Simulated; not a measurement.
# Phonons of SnSe2 (P-3m1) against volume

Aim: how do the optical modes of SnSe2 (P-3m1) move with volume?

Main program and level: unnamed code; DFT PBEsol+D3(BJ), scalar-relativistic, plane waves, PAW; PAW set soft_1.

**Measured values to reproduce.**

“Metallic conduction induced by direct anion site doping in layered SnSe2” (2016, pmc:4726434) reports for SnSe2, hexagonal layered, by powder X-ray diffraction (undoped polycrystalline, melt reaction and annealing): lattice constant a (a, undoped sample A) 3.81043 ± 0.00035 Å; lattice constant c (c, undoped sample A) 6.13279 ± 0.00037 Å.

For SnSe2, H1 hexagonal (CdI2-type, 1T) (commercial single crystal, neon medium, low pressure (value not stated), 300 K), “Unusual pressure-induced periodic lattice distortion in SnSe2” (2018, arxiv:1807.04993) gives, by Raman in diamond anvil cell, 488 nm excitation: Raman mode (Eg, approximate position in the low-pressure spectrum) about 120 cm⁻¹ [Rounded position in the low-pressure spectrum; exact pressure not stated, may not be …]; Raman mode (A1g, approximate position in the low-pressure spectrum) about 190 cm⁻¹ [Rounded position in the low-pressure spectrum; exact pressure not stated, may not be …].

## 1. Starting point

It takes space group P-3m1 (No. 164, trigonal). Conventional cell: a = 3.811 Å, b = 3.811 Å, c = 6.136 Å, α = 90.00°, β = 90.00°, γ = 120.00°. Nearest to Se lie 3 Sn at 2.68 Å. Nearest to Sn lie 6 Se at 2.68 Å. Farther neighbours and most contacts between anions are not listed.

## 2. A rough relaxation first

A rough relaxation comes first, because large forces or stress need no tight tolerances yet.

input.yaml reads:

```yaml
crystal:
  lattice:
    - [3.811, 0.0, 0.0]
    - [-1.9055, 3.3004228138, 0.0]
    - [0.0, 0.0, 6.136]
  atoms:
    - { symbol: Se, position: [0.33333333, 0.66666667, 0.249] }
    - { symbol: Se, position: [0.66666667, 0.33333333, 0.751] }
    - { symbol: Sn, position: [0.0, 0.0, 0.0] }
kpoints:
  mp_grid: { grid: [6, 6, 4] }
hamiltonian:
  xc: pbesol
  dispersion: d3bj
  pseudopotentials: { kind: paw, paw: { folder: soft_1 }, xc_functional: pbe }
scf:
  occupations: { method: gaussian, width: 0.1 }
output:
  forces: true
  stress: true
  eigenvalues: true
relax:
  adjacent_minimum: "off"
  f_tol: 0.05
  max_steps: 80
  cell: { stress_tol: 0.5 }
```

Started as:

```sh
dft run input.yaml --threads 4 --pin off --max-ram 10240MiB --backend cpu --events-out ev --progress --plain --runs-dir out
```

Numbers of over 12 decimals in the logs are rounded to 6 here.

What it wrote:

```text
The last accepted step is kept in <dir> (removed where the run ends without a failure and the disk answers)
Engine: dft, aarch64-unknown-linux-gnu
Pseudopotentials: kind: paw
Pseudopotential: Se, paw, valence charge 16, recommended cutoff 420 eV (normal), soft_1/Se.paw
Pseudopotential: Sn, paw, valence charge 14, recommended cutoff 420 eV (normal), soft_1/Sn.paw
Functional definition: PBEsol
[...]
F+E_penalty+E_count = -16800.32102606 eV   max|allowed force component| = 1.873e-3 eV/Å   (the final SCF, on the basis selected at the relaxed cell)
  cell:  # Å, volume = 71.4756 Å³
    - [3.784273, 0, -3.311076282664164e-17]
    - [-1.892137, 3.277277, 1.655538141332082e-17]
    - [-5.331084773155748e-17, 0, 5.763183]
  atoms:
    - { symbol: Se, position: [0.333333, 0.666667, 0.275122] }
    - { symbol: Se, position: [0.666667, 0.333333, 0.724878] }
    - { symbol: Sn, position: [0, 0, 0.0] }
[key lines of the parts left out:]
SCF converged after 4 iterations
Free energy (F): -16800.321026 eV
Fermi energy:    9.396858 eV
P = ⅓ Tr σ = 0.2816 GPa (2.816 kbar)
```

Wall time 4.7 s (4 threads of Arm Neoverse V2, shared host); peak memory 0.4 GiB.

The steps of the relaxation:

```tsv
step	energy less that of the first step (eV)	largest force component (eV/Å)	pressure (GPa)	volume (Å³)
1	0.0000	0.6043	0.44	77.18
2	0.0330	0.8116	-2.78	73.29
3	-0.0613	0.0375	-0.72	74.56
4	-0.0742	0.0008	0.02	72.36
5	-0.0768	0.0021	0.28	71.48
6*	-0.0764	0.0019	0.28	71.48
```

Relaxation steps marked * repeat the geometry before them on a plane-wave basis chosen anew for their cell, so energy and pressure can jump there. Relaxation step 2 was tried and not accepted.

Forces are held to the 12 operations that the run works with; a distortion that breaks them can't arise in this run.

```tsv
conventional cell, symmetrised	before	after	change
a (Å)	3.811	3.784	-0.7 %
b (Å)	3.811	3.784	-0.7 %
c (Å)	6.136	5.763	-6.1 %
volume (Å³/atom)	25.73	23.83	-7.4 %
```

The atoms that moved most (Å, as changes of fractional coordinates times the final cell):

```tsv
atom	dx	dy	dz	length
Se1	0.000	0.000	0.151	0.151
Se2	0.000	0.000	-0.151	0.151
```

The relaxed structure:

```cif
data_structure
_symmetry_space_group_name_H-M 'P 1'
_symmetry_Int_Tables_number 1
_cell_length_a 3.7843
_cell_length_b 3.7843
_cell_length_c 5.7632
_cell_angle_alpha 90.000
_cell_angle_beta 90.000
_cell_angle_gamma 120.000
_cell_volume 71.48
loop_
_atom_site_label
_atom_site_type_symbol
_atom_site_fract_x
_atom_site_fract_y
_atom_site_fract_z
_atom_site_occupancy
Se1 Se 0.33333 0.66667 0.27512 1
Se2 Se 0.66667 0.33333 0.72488 1
Sn3 Sn 0.00000 0.00000 0.00000 1
```

This step gave:

```yaml
pressure: 0.2816 GPa
volume_per_atom: 23.83 Å³
gap_on_the_k_mesh: 0.3640 eV
```

In this step the volume went from 25.73 to 23.83 Å³/atom.

## 3. Bringing the structure to rest

The cell and atoms are relaxed, since residual forces and stress would shift the frequencies.

input.yaml reads:

```yaml
crystal:
  lattice:
    - [3.7842732936, 0.0, 0.0]
    - [-1.8921366468, 3.2772768072, 0.0]
    - [0.0, 0.0, 5.763182716]
  atoms:
    - { symbol: Se, position: [0.3333333333, 0.6666666667, 0.2751218785] }
    - { symbol: Se, position: [0.6666666667, 0.3333333333, 0.7248781215] }
    - { symbol: Sn, position: [0.0, 0.0, 0.0] }
kpoints:
  mp_grid: { grid: [12, 12, 6] }
hamiltonian:
  xc: pbesol
  dispersion: d3bj
  pseudopotentials: { kind: paw, paw: { folder: soft_1 }, xc_functional: pbe }
scf:
  occupations: { method: gaussian, width: 0.02 }
output:
  forces: true
  stress: true
  eigenvalues: true
  write_density: true
  write_potential: true
  elf: true
  volumetric_format: npy
relax:
  adjacent_minimum: "off"
  f_tol: 0.005
  max_steps: 80
  cell: { stress_tol: 0.05 }
```

What it wrote:

```text
[...]
Crystal: 3 atoms, lattice volume = 71.476 Å³
Basis set: ecut = 420 eV, 1411 PW (Γ), exchange–correlation on 54×54×80 points (8 copies of the dense FFT grid, shifted against one another)
Bands: 28, of which v1, the nominal top of the filled ones, is band 23 counted from 1 (22 counted from 0)
Symmetry: 12 space group operations
[...]
k-points: 100 of 864
[...]
SCF iter   1: F=—  HF=-16800.785883 eV  |F-HF|=—  |Δ(HF+E_count)|=         —  Δρ=3.33e-2  dr2=1.72e0  ethr=3.10e-3  ⟨swp⟩=7.0  Hψ=12830  notcnv=0
[...]
SCF iter   9: F=-16800.334902 eV  HF=-16800.334902 eV  |F-HF|=8.43e-9  |Δ(HF+E_count)|=   9.47e-8  Δρ=3.63e-6  dr2=1.43e-8  ethr=2.17e-10  ⟨swp⟩=14.8  Hψ=20503  notcnv=0
SCF 1 converged in 9 iterations: F = -16800.334902 eV  dr2 = 1.43e-8
[...]
relax step   1: F+E_penalty+E_count = -16800.33490221 eV  Δ(F+E_penalty+E_count) = +0.000e0 eV  max|allowed force component| = 1.662e-2 eV/Å  Δτ_max = 0.0000 Å  P = +0.258 GPa  Ω = 71.476 Å³  (9 SCF iters, dr2 threshold 1.00e-7 eV, accepted)
Crystal: 3 atoms, lattice volume = 72.074 Å³
[...]
SCF iter   5: F=-16800.334790 eV  HF=-16800.334790 eV  |F-HF|=2.18e-9  |Δ(HF+E_count)|=   2.84e-8  Δρ=4.92e-6  dr2=2.22e-8  ethr=4.42e-10  ⟨swp⟩=9.8  Hψ=23868  notcnv=0
SCF 2 converged in 5 iterations: F = -16800.334790 eV  dr2 = 2.22e-8
  Residual-converged pass: ⟨swp⟩=1.0  Hψ=3201  notcnv=0  max |occ|·‖R‖ = 7.0e-9 eV (tolerance 1.0e-8 eV)  dr2=2.22e-8  dr2_onsite=2.84e-8  max |Δocc| = 6.3e-14
relax step   2: F+E_penalty+E_count = -16800.33479002 eV  Δ(F+E_penalty+E_count) = +1.122e-4 eV  max|allowed force component| = 1.027e-3 eV/Å  Δτ_max = 0.0041 Å  P = -0.243 GPa  Ω = 72.074 Å³  energy of the carried Pulay correction = -5.006e-5 eV  (5 SCF iters, dr2 threshold 2.03e-7 eV, rejected (line search))
Crystal: 3 atoms, lattice volume = 71.737 Å³
[...]
SCF iter   8: F=-16800.335092 eV  HF=-16800.335092 eV  |F-HF|=1.46e-11  |Δ(HF+E_count)|=  1.31e-10  Δρ=9.85e-8  dr2=6.52e-12  ethr=1.00e-12  ⟨swp⟩=6.0  Hψ=12736  notcnv=0
SCF 3 converged in 8 iterations: F = -16800.335092 eV  dr2 = 6.52e-12
relax step   3: F+E_penalty+E_count = -16800.33509151 eV  Δ(F+E_penalty+E_count) = -1.893e-4 eV  max|allowed force component| = 1.482e-3 eV/Å  Δτ_max = 0.0005 Å  P = -0.008 GPa  Ω = 71.737 Å³  energy of the carried Pulay correction = -2.189e-5 eV  (8 SCF iters, accepted)
[...]
SCF iter   5: F=-16800.335112 eV  HF=-16800.335112 eV  |F-HF|=3.64e-12  |Δ(HF+E_count)|=  1.82e-11  Δρ=1.04e-7  dr2=1.07e-11  ethr=1.00e-12  ⟨swp⟩=6.0  Hψ=12868  notcnv=0
SCF 4 converged in 5 iterations: F = -16800.335112 eV  dr2 = 1.07e-11
relax step   4: F+E_penalty+E_count = -16800.33511212 eV  Δ(F+E_penalty+E_count) = -2.061e-5 eV  max|allowed force component| = 1.484e-3 eV/Å  Δτ_max = 0.0000 Å  P = -0.008 GPa  Ω = 71.737 Å³  stress off target by 2.19e-2 GPa  SCF on the basis re-selected at this cell (its energy is not comparable with the rows above)  (5 SCF iters)
basis re-selected at this cell: Δ(F+E_penalty+E_count) = -2.061e-5 eV, ΔP = -0.000 GPa vs the last step (what re-selecting the basis moved, of the pressure what is left beyond the Pulay correction that the steps carried, after the strain that the cell walked since its last selection, with what the two solves' SCF thresholds leave and, on support functions, any second-order correction that the steps lacked; it is no m [...]
SCF converged after 5 iterations
Free energy (F): -16800.335112 eV
[...]
Internal energy: -16800.335085 eV  (E = F + TS)
E sigma→0 (E₀):  -16800.335099 eV
Entropy (-TS):   -0.000027 eV (-0.009 meV/atom)
Fermi energy:    9.289575 eV
[...]
--- Forces (eV/Å), atoms counted from 1 ---
  atom   1  Se     0.00000000    -0.00000000    -0.00148392
  atom   2  Se    -0.00000000     0.00000000     0.00148392
  atom   3  Sn     0.00000000     0.00000000     0.00000000
  max |Σ_I F_I| component: 2.31e-18 eV/Å
--- Stress (GPa, compression-positive) ---
       -0.000801       0.000000       0.000000
        0.000000      -0.000801      -0.000000
        0.000000      -0.000000      -0.021871
  P = ⅓ Tr σ = -0.0078 GPa (-0.078 kbar)
--- Band table (eV; the first three rows and the last of 100) ---
  k-point 0: bands = [... 19 lower, 8.3129, 8.3794, 8.3794, 9.0890, 9.8019, 11.9410, 13.6121, 13.6121, ... 1 higher]
  k-point 1: bands = [... 19 lower, 8.1858, 8.1858, 8.5419, 8.5419, 10.5515, 11.9621, 13.4617, 13.4617, ... 1 higher]
  k-point 2: bands = [... 19 lower, 8.0893, 8.0893, 8.7130, 8.7130, 11.2951, 11.9551, 13.1840, 13.1840, ... 1 higher]
  k-point 99: bands = [... 19 lower, 4.3191, 4.8103, 8.7860, 8.7860, 11.4985, 13.0913, 13.0913, 14.5961, ... 1 higher]
--- Relaxed structure (3 steps of the walk, 2 accepted, 1 SCFs on fresh bases) ---
[...]
cell:  # Å, volume = 71.7366 Å³
    - [3.790109, 0, 8.844502828899835e-19]
    - [-1.895055, 3.282331, -4.422251414449925e-19]
    - [1.3469557264988343e-18, 0, 5.766427]
  atoms:
    - { symbol: Se, position: [0.333333, 0.666667, 0.275043] }
    - { symbol: Se, position: [0.666667, 0.333333, 0.724957] }
    - { symbol: Sn, position: [0, 0, 0] }
```

Run time: 10 s. Hardware: 4 threads; peak memory 0.49 GiB.

The steps of the relaxation:

```tsv
step	energy less that of the first step (eV)	largest force component (eV/Å)	pressure (GPa)	volume (Å³)
1	0.0000	0.0166	0.26	71.48
2	0.0001	0.0010	-0.24	72.07
3	-0.0002	0.0015	-0.01	71.74
4*	-0.0002	0.0015	-0.01	71.74
```

Relaxation steps marked * repeat the geometry before them on a plane-wave basis chosen anew for their cell, so energy and pressure can jump there. Relaxation step 2 was tried and not accepted.

Forces are held to the 12 operations that the run works with; a distortion that breaks them can't arise in this run.

```tsv
conventional cell, symmetrised	before	after	change
a (Å)	3.784	3.790	+0.2 %
b (Å)	3.784	3.790	+0.2 %
c (Å)	5.763	5.766	+0.1 %
volume (Å³/atom)	23.83	23.91	+0.4 %
```

The relaxed structure:

```xyz
3
Lattice="3.7901 0.0000 0.0000 -1.8951 3.2823 0.0000 0.0000 0.0000 5.7664" Properties=species:S:1:pos:R:3 pbc="T T T"
Se    0.0000    2.1882    1.5860
Se    1.8951    1.0941    4.1804
Sn    0.0000    0.0000    0.0000
```

Numbers from this step:

```
pressure          : -0.007824 GPa
volume per atom   : 23.91 Å³
gap on the k-mesh : 0.05316 eV
```

ELF in the ac plane at fractional y = 0.333, with atoms of Se within 0.2 Å of it. It is the smooth field of the valence electrons, not physical close to the nuclei.

Values, 21 rows by 14 columns, each cell a mean:
```
0.26 0.25 0.25 0.25 0.25 0.29 0.35 0.40 0.45 0.47 0.46 0.43 0.37 0.31
0.31 0.26 0.24 0.25 0.28 0.39 0.53 0.60 0.63 0.63 0.64 0.62 0.56 0.45
0.41 0.28 0.23 0.25 0.35 0.53 0.68 0.72 0.70 0.68 0.69 0.72 0.71 0.61
0.51 0.30 0.20 0.25 0.42 0.64 0.75 0.74 0.60 0.49 0.54 0.70 0.76 0.71
0.55 0.29 0.15 0.22 0.45 0.68 0.76 0.68 0.39 0.20 0.28 0.59 0.75 0.74
0.56 0.26 0.11 0.17 0.44 0.69 0.77 0.65 0.31 0.12 0.19 0.54 0.75 0.75
0.52 0.22 0.07 0.14 0.40 0.68 0.78 0.73 0.51 0.34 0.42 0.67 0.78 0.75
0.43 0.15 0.05 0.09 0.31 0.62 0.78 0.81 0.76 0.70 0.73 0.80 0.80 0.72
0.23 0.08 0.04 0.06 0.16 0.42 0.68 0.80 0.84 0.85 0.84 0.82 0.74 0.56
0.10 0.07 0.06 0.07 0.08 0.19 0.44 0.65 0.77 0.80 0.79 0.71 0.53 0.29
0.10 0.16 0.22 0.19 0.13 0.10 0.16 0.29 0.46 0.54 0.51 0.36 0.20 0.11
0.26 0.41 0.50 0.46 0.33 0.18 0.09 0.09 0.13 0.16 0.15 0.10 0.08 0.12
0.47 0.61 0.67 0.64 0.53 0.33 0.15 0.07 0.05 0.05 0.04 0.05 0.10 0.23
0.61 0.70 0.73 0.71 0.64 0.48 0.25 0.11 0.04 0.03 0.03 0.06 0.17 0.37
0.64 0.72 0.75 0.73 0.67 0.52 0.30 0.13 0.05 0.03 0.03 0.08 0.21 0.43
0.64 0.72 0.75 0.74 0.67 0.52 0.31 0.14 0.05 0.03 0.03 0.08 0.22 0.43
0.60 0.69 0.72 0.70 0.63 0.49 0.28 0.13 0.05 0.02 0.03 0.08 0.20 0.39
0.51 0.59 0.62 0.60 0.55 0.42 0.24 0.11 0.04 0.02 0.03 0.07 0.17 0.33
0.37 0.42 0.43 0.43 0.40 0.32 0.19 0.10 0.05 0.03 0.04 0.07 0.15 0.26
0.28 0.30 0.31 0.31 0.30 0.25 0.18 0.11 0.08 0.07 0.08 0.10 0.15 0.22
0.25 0.26 0.27 0.27 0.26 0.24 0.21 0.19 0.19 0.19 0.19 0.19 0.20 0.22
```
Columns run along a (3.8 Å), rows up along c (5.8 Å). Atoms in or near the plane, at fractional coordinates: Se at (0.67, 0.72).

Valence density in the ac plane at fractional y = 0.333, with atoms of Se within 0.2 Å of it. It is the smooth field of the valence electrons, not physical close to the nuclei.

Ten steps, logarithmic in the rise over the least value, from '0' (0 e/Å³) to '9' (46 e/Å³), each cell a mean:
```
00000000000000
00000001111100
00000011222111
00000112454211
00000123687421
00000124899521
00000013687421
00000012344211
00000001121110
00000000111000
00000000000000
00000000000000
00000000000000
00110000000000
01111000000000
01111000000000
01111000000000
01110000000000
01110000000000
01110000000000
01110000000000
```
Columns run along a (3.8 Å), rows up along c (5.8 Å). Atoms in or near the plane, at fractional coordinates: Se at (0.67, 0.72).

Electrostatic potential energy in the ac plane at fractional y = 0.333, with atoms of Se within 0.2 Å of it. With pseudopotentials it is smooth inside the atoms' cores, unlike the true potential.

Ten even steps from '_' (-8 eV) to '@' (14 eV), each cell a mean:
```
**======++##%%%%%%%%%%%%%%##
****++++**######**++++**####
############**--..____::++##
%%%%%%%%%%##--__..--::__::**
%%%%@@%%%%**..__**@@%%::__==
%%@@@@@@%%**....%%@@@@==__==
%%@@@@@@@@##::__++%%##..__++
@@@@@@@@@@%%==____::..__::##
@@@@@@@@@@@@##++::....==##%%
@@@@@@@@@@@@@@%%##****##%%@@
@@@@@@@@@@@@@@@@@@@@@@@@@@@@
@@@@@@@@@@@@@@@@@@@@@@@@@@@@
@@%%%%%%%%@@@@@@@@@@@@@@@@@@
%%########%%@@@@@@@@@@@@@@@@
##******##%%@@@@@@@@@@@@@@%%
##******##%%@@@@@@@@@@@@@@%%
####****##%%@@@@@@@@@@@@@@%%
####****##%%%%@@@@@@@@@@@@%%
##**++****##%%@@@@@@@@@@%%%%
**++====**##%%%%@@@@@@@@%%##
**==--==++##%%%%@@@@@@%%%%##
```
Columns run along a (3.8 Å; values clipped at the 3rd and 97th percentile), rows up along c (5.8 Å). Atoms in or near the plane, at fractional coordinates: Se at (0.67, 0.72).

In this step the volume went from 23.83 to 23.91 Å³/atom.

## 4. Tight relaxation

Phonons need small forces and stress, so the relaxation is finished with tight tolerances on 12×12×6 k points.

input.yaml, the sections that differ from step 3:

```yaml
crystal:
  lattice:
    - [3.7901091691, 0.0, 0.0]
    - [-1.8950545845, 3.2823308235, 0.0]
    - [0.0, 0.0, 5.7664273858]
  atoms:
    - { symbol: Se, position: [0.3333333333, 0.6666666667, 0.2750426778] }
    - { symbol: Se, position: [0.6666666667, 0.3333333333, 0.7249573222] }
    - { symbol: Sn, position: [0.0, 0.0, 0.0] }
relax:
  adjacent_minimum: "off"
  f_tol: 0.001
  max_steps: 60
  cell: { stress_tol: 0.01 }
# kpoints, hamiltonian, scf, output: as in step 3
```

What it wrote:

```text
[...]
Crystal: 3 atoms, lattice volume = 71.737 Å³
Basis set: ecut = 420 eV, 1411 PW (Γ), exchange–correlation on 54×54×80 points (8 copies of the dense FFT grid, shifted against one another)
Bands: 28, of which v1, the nominal top of the filled ones, is band 23 counted from 1 (22 counted from 0)
Symmetry: 12 space group operations
[...]
k-points: 100 of 864
[...]
--- Relaxed structure (3 steps of the walk, 2 accepted, 1 SCFs on fresh bases) ---
[...]
cell:  # Å, volume = 71.7300 Å³
    - [3.790214, -2.8868419458719007e-11, 0]
    - [-1.895107, 3.282421, 0]
    - [0, 0, 5.765574]
  atoms:
    - { symbol: Se, position: [0.333333, 0.666667, 0.275046] }
    - { symbol: Se, position: [0.666667, 0.333333, 0.724954] }
    - { symbol: Sn, position: [0, 0, 0] }
[key lines of the parts left out:]
SCF converged after 5 iterations
Free energy (F): -16800.335113 eV
Fermi energy:    9.291556 eV
P = ⅓ Tr σ = -0.0007 GPa (-0.007 kbar)
```

Elapsed: 9.5 s, on 4 threads; peak memory 0.5 GiB.

Little changed from the start: no atom moved by 0.005 Å and no cell edge by 0.1 %.

This step gave:

| Quantity | Value |
| --- | --- |
| pressure | -6.50e-4 GPa |
| gap on the k-mesh | 0.05279 eV |

ELF in the ac plane at fractional y = 0.333, with atoms of Se within 0.2 Å of it. It is the smooth field of the valence electrons, not physical close to the nuclei.

Values, 21 rows by 14 columns, each cell a mean:
```
0.26 0.25 0.25 0.25 0.25 0.29 0.35 0.40 0.45 0.47 0.46 0.43 0.37 0.31
0.31 0.26 0.24 0.25 0.28 0.39 0.53 0.60 0.63 0.63 0.64 0.62 0.56 0.45
0.41 0.28 0.23 0.25 0.35 0.53 0.68 0.72 0.70 0.68 0.69 0.72 0.71 0.61
0.51 0.30 0.20 0.25 0.42 0.64 0.75 0.74 0.60 0.49 0.54 0.70 0.76 0.71
0.55 0.29 0.15 0.22 0.45 0.68 0.76 0.68 0.39 0.20 0.28 0.59 0.75 0.74
0.56 0.26 0.11 0.17 0.44 0.69 0.77 0.65 0.31 0.12 0.19 0.54 0.75 0.75
0.52 0.22 0.07 0.14 0.40 0.68 0.78 0.73 0.51 0.34 0.42 0.67 0.78 0.75
0.43 0.15 0.05 0.09 0.31 0.62 0.78 0.81 0.76 0.70 0.73 0.80 0.80 0.72
0.23 0.08 0.04 0.06 0.16 0.42 0.68 0.80 0.84 0.85 0.84 0.82 0.74 0.56
0.10 0.07 0.06 0.07 0.08 0.20 0.44 0.65 0.77 0.80 0.79 0.71 0.53 0.29
0.10 0.16 0.22 0.19 0.13 0.10 0.16 0.29 0.46 0.54 0.51 0.36 0.20 0.11
0.26 0.41 0.50 0.46 0.33 0.18 0.09 0.09 0.13 0.16 0.15 0.10 0.08 0.12
0.47 0.61 0.67 0.64 0.53 0.33 0.15 0.07 0.05 0.05 0.04 0.05 0.10 0.23
0.61 0.70 0.73 0.71 0.64 0.48 0.25 0.11 0.04 0.03 0.03 0.06 0.17 0.37
0.64 0.72 0.75 0.73 0.67 0.52 0.30 0.13 0.05 0.03 0.03 0.08 0.21 0.43
0.64 0.72 0.75 0.74 0.67 0.52 0.31 0.14 0.05 0.03 0.03 0.08 0.22 0.43
0.60 0.69 0.72 0.70 0.63 0.49 0.28 0.13 0.05 0.02 0.03 0.08 0.20 0.39
0.51 0.59 0.62 0.60 0.55 0.42 0.24 0.11 0.04 0.02 0.03 0.07 0.17 0.33
0.37 0.42 0.43 0.43 0.40 0.32 0.19 0.10 0.05 0.03 0.04 0.07 0.15 0.26
0.28 0.30 0.31 0.31 0.30 0.25 0.18 0.11 0.08 0.07 0.08 0.10 0.15 0.22
0.25 0.26 0.27 0.27 0.26 0.24 0.21 0.19 0.19 0.19 0.19 0.19 0.20 0.22
```
Columns run along a (3.8 Å), rows up along c (5.8 Å). Atoms in or near the plane, at fractional coordinates: Se at (0.67, 0.72).

Valence density in the ac plane at fractional y = 0.333, with atoms of Se within 0.2 Å of it. It is the smooth field of the valence electrons, not physical close to the nuclei.

Values in e/Å³, 21 rows by 14 columns, each cell a mean:
```
 0  0  0  0  0  0  0  0  0  0  0  0  0  0
 0  0  0  0  0  0  0  0  0  0  0  0  0  0
 0  0  0  0  0  0  0  1  1  1  1  1  0  0
 0  0  0  0  0  0  1  1  3  5  4  1  1  0
 0  0  0  0  0  0  1  2 11 25 18  4  1  0
 0  0  0  0  0  0  1  3 20 46 32  6  1  1
 0  0  0  0  0  0  1  2  9 21 15  3  1  0
 0  0  0  0  0  0  0  1  2  4  3  1  1  0
 0  0  0  0  0  0  0  0  1  1  1  1  0  0
 0  0  0  0  0  0  0  0  0  0  0  0  0  0
 0  0  0  0  0  0  0  0  0  0  0  0  0  0
 0  0  0  0  0  0  0  0  0  0  0  0  0  0
 0  0  0  0  0  0  0  0  0  0  0  0  0  0
 0  0  0  0  0  0  0  0  0  0  0  0  0  0
 0  0  0  0  0  0  0  0  0  0  0  0  0  0
 0  0  0  0  0  0  0  0  0  0  0  0  0  0
 0  0  0  0  0  0  0  0  0  0  0  0  0  0
 0  0  0  0  0  0  0  0  0  0  0  0  0  0
 0  0  0  0  0  0  0  0  0  0  0  0  0  0
 0  0  0  0  0  0  0  0  0  0  0  0  0  0
 0  0  0  0  0  0  0  0  0  0  0  0  0  0
```
Columns run along a (3.8 Å), rows up along c (5.8 Å). Atoms in or near the plane, at fractional coordinates: Se at (0.67, 0.72).

Electrostatic potential energy in the ac plane at fractional y = 0.333, with atoms of Se within 0.2 Å of it. With pseudopotentials it is smooth inside the atoms' cores, unlike the true potential.

Ten even steps from '0' (-8 eV) to '9' (14 eV), each cell a mean:
```
64445788888887
66556777655677
77777763100257
88888730132026
88988610698204
89998611899404
89999720587105
99999840021027
99999975211478
99999998766789
99999999999999
99999999999999
98888999999999
87777899999999
76667899999998
76667899999998
77667899999998
77667889999998
76566789999988
65446788999987
64345788999887
```
Columns run along a (3.8 Å; values clipped at the 3rd and 97th percentile), rows up along c (5.8 Å). Atoms in or near the plane, at fractional coordinates: Se at (0.67, 0.72).

The largest force component left is 0.039 meV/Å and the pressure is -0.001 GPa, within the tolerances set. The cell now holds 23.91 Å³/atom.

(Continued in part 2 of 3.)

[Logs are printed without paths, hosts, clocks, repeated set-up lines and the standing remarks that a program may print on its own settings, such as how far it seeks lower states.]

[Hosts, paths, dates, database ids (printed as entryN), source tags and the programs' standing remarks are cut or masked in the printed files.]
